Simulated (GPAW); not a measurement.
**Mg2Ge (Fm-3m): one start, several treatments of the self-energy**

Wanted: the gap of Mg2Ge (Fm-3m) under several approximations, with cost.

Calculated with GPAW 26.7.0; LDA and many-body steps on it, plane waves.

Report form: the programs' logs are mostly left out.

The database entry behind the starting cell differs from later determinations by our own check (0.1 to 0.3 % short, probably kX units), so it need not match the best structure at ambient conditions.

## Step 1: Starting point

The structure is cubic, space group Fm-3m (No. 225). Conventional cell: a = 6.378 Å, b = 6.378 Å, c = 6.378 Å, α = 90.00°, β = 90.00°, γ = 90.00°. Mg has 4 Ge at 2.76 Å nearest. Nearest to Ge lie 8 Mg at 2.76 Å. Farther neighbours are not listed.

Structure file:

```xyz
3
Lattice="0.0000 3.1890 3.1890 3.1890 0.0000 3.1890 3.1890 3.1890 0.0000" Properties=species:S:1:pos:R:3 pbc="T T T"
Mg    1.5945    1.5945    1.5945
Mg    4.7835    4.7835    4.7835
Ge    0.0000    0.0000    0.0000
```

The cell and positions come from the Crystallography Open Database and are kept as given unless a step says otherwise.

## Step 2: Empty states on the mesh, 4×4×4 mesh, 280 bands

This step: GPAW 26.7.0; DFT, LDA, plane waves, PAW.

The sums over transitions need many empty states on a uniform mesh; this step solves for them.

run.py

```python
import json
import numpy as np
from gpaw.mpi import world
from gpaw import GPAW

calc = GPAW('gs.gpw').fixed_density(kpts={'size': (4, 4, 4), 'gamma': True},
    parallel={'domain': 1, 'band': 1},
    txt='nscf.txt')
calc.diagonalize_full_hamiltonian(nbands=280)
calc.write('full.gpw', mode='all')
res = {}
kpts = calc.get_ibz_k_points()
res['kpts'] = kpts
res['eigenvalues'] = [calc.get_eigenvalues(kpt=k) for k in range(len(kpts))]
res['n_electrons'] = calc.get_number_of_electrons()

if world.rank == 0:
    with open('result.json', 'w') as f:
        json.dump(res, f, default=lambda x: x.tolist())
```

Command:

```sh
> mpirun -n 4 gpaw python run.py
```

Run time: 11 s. Hardware: 4 MPI ranks of Intel Xeon Platinum 8259CL at 2.50GHz (Skylake/Cascade Lake), shared host; peak memory 1.3 GiB; 45 s of CPU time.

This step gave:

```
gap                                                           : 0.1141 eV
k of the valence top                                          : 0, 0, 0
k of the conduction bottom                                    : 0.5, 0.5, 0
least direct gap                                              : 0.9275 eV
k points computed                                             : 8
lowest point of the top converged band, above the valence top : 136.8408 eV
```

On this mesh the gap is 0.114 eV.

## Step 3: G0W0, Godby-Needs plasmon pole

G0W0 replaces the xc potential by the self-energy, built once from these orbitals. Only a window of levels is corrected, while the sums run over the empty bands that the input names.

This step: G0W0 with a vertex from the rALDA kernel on LDA, plane waves, PAW.

run.py

```python
import json
import numpy as np
from gpaw.mpi import world
from gpaw.response.g0w0 import G0W0

gw = G0W0('full.gpw',
    filename='gw',
    kpts=[0, 5],
    bands=(10, 14),
    ecut=150,
    nbands=270,
    integrate_gamma='WS',
    ppa=True,
    xc='rALDA',
    fxc_mode=None,
    fxc_modes=['GWP', 'GWS', 'GWG'],
    do_GW_too=True)
gw.calculate()
res = {mode: {k: v for k, v in r.items() if k != 'sigma_eskwn'}
       for mode, r in gw.all_results.items()}

if world.rank == 0:
    with open('result.json', 'w') as f:
        json.dump(res, f, default=lambda x: x.tolist())
```

Command:

```sh
> mpirun -n 4 gpaw python run.py
```

The job ended after 18 min (4 MPI ranks; peak memory 5.6 GiB).

Numbers from this step:

```
gap with the vertex in the polarisability    : 0.3677 eV
gap with the vertex in the self-energy       : 0.5101 eV
gap with the vertex in both                  : 0.4620 eV
G0W0 gap on the points computed              : 0.4225 eV
least direct G0W0 gap on the computed points : 1.728 eV
Z at the valence top                         : 0.7706
Z at the conduction bottom                   : 0.7835
starting gap on the mesh                     : 0.1141 eV
k of the valence top                         : 0, 0, 0
k of the conduction bottom                   : 0.5, 0.5, 0
```

The gap on the mesh goes from 0.11 eV to 0.42 eV, a correction of +0.31 eV.

## Step 4: G0W0 with rALDA vertex

run.py, as its differences from that of step 3:

```diff
@@ -9,4 +9,4 @@
     bands=(10, 14),
-    ecut=150,
-    nbands=270,
+    ecut=90,
+    nbands=125,
     integrate_gamma='WS',
@@ -14,5 +14,3 @@
     xc='rALDA',
-    fxc_mode=None,
-    fxc_modes=['GWP', 'GWS', 'GWG'],
-    do_GW_too=True)
+    fxc_mode='GWG')
 gw.calculate()
```

Command:

```sh
> mpirun -n 4 gpaw python run.py
```

Run time: 2.9 min. Hardware: 4 MPI ranks; peak memory 3 GiB.

Numbers from this step:

- quasiparticle gap on the points computed: 0.4405 eV
- least direct quasiparticle gap on the computed points: 1.681 eV
- Z at the valence top: 0.7791
- Z at the conduction bottom: 0.7972
- starting gap on the mesh: 0.1141 eV
- k of the valence top: 0, 0, 0
- k of the conduction bottom: 0.5, 0.5, 0

Against G0W0 in GPAW (4×4×4 mesh, 270 bands, screening to 150 eV, Godby-Needs plasmon pole), the gap moves by +0.018 eV.

## Step 5: The runs together

Times are wall times on 4 MPI ranks of Intel Xeon Platinum 8259CL at 2.50GHz (Skylake/Cascade Lake), shared host, good to a factor of about two.

```csv
run,mesh,bands,screening cutoff (eV),DFT gap (eV),gap on the mesh (eV),direct (eV),time
"G0W0, Godby-Needs plasmon pole",4×4×4,270,150,0.114,0.423,1.728,18 min
G0W0 with rALDA vertex,4×4×4,125,90,0.114,0.440,1.681,2.9 min
```

## Step 6: Results

```json
{
  "G0W0, Godby-Needs plasmon pole": "0.423 eV",
  "G0W0 with rALDA vertex": "0.440 eV",
  "known limits": "not at the basis limit; no spin-orbit coupling; coarse k mesh"
}
```

G0W0 with rALDA vertex: +0.018 eV against G0W0, Godby-Needs plasmon pole, at other bands or cutoff, so not like for like. With the rALDA kernel as a vertex the gap is 0.37 eV (in the polarisability), 0.51 eV (in the self-energy) and 0.46 eV (in both), against 0.42 eV without. Bands and cutoff are finite, so the gap is not at the basis limit. The miss can reach some tenths of an eV and take either sign; the mesh is an error of its own. These stock PAW sets were not made for GW; the filled d or f shell of Ge lies in the frozen core, which bears on start and correction. In the G0W0 runs levels were corrected at 2 k points alone, so a gap called «on the mesh» is the least over those, and an edge elsewhere would be missed. The 4×4×4 mesh is coarse for this cell, which bears on the long-range parts of exchange and screening. The many-body steps are scalar-relativistic: spin-orbit coupling is not in them.

[Paths, hosts, dates, memory and timing lines, banners, echoed tables and standing remarks are left out of the program output.]

[Logs are printed without paths, hosts, clocks, repeated set-up lines and the standing remarks that a program may print on its own settings, such as how far it seeks lower states.]

[Runs of the session that timed out or met a known fault of the program may be left out.]

[Hosts, paths, dates, database ids (printed as entryN), source tags and the programs' standing remarks are cut or masked in the printed files.]
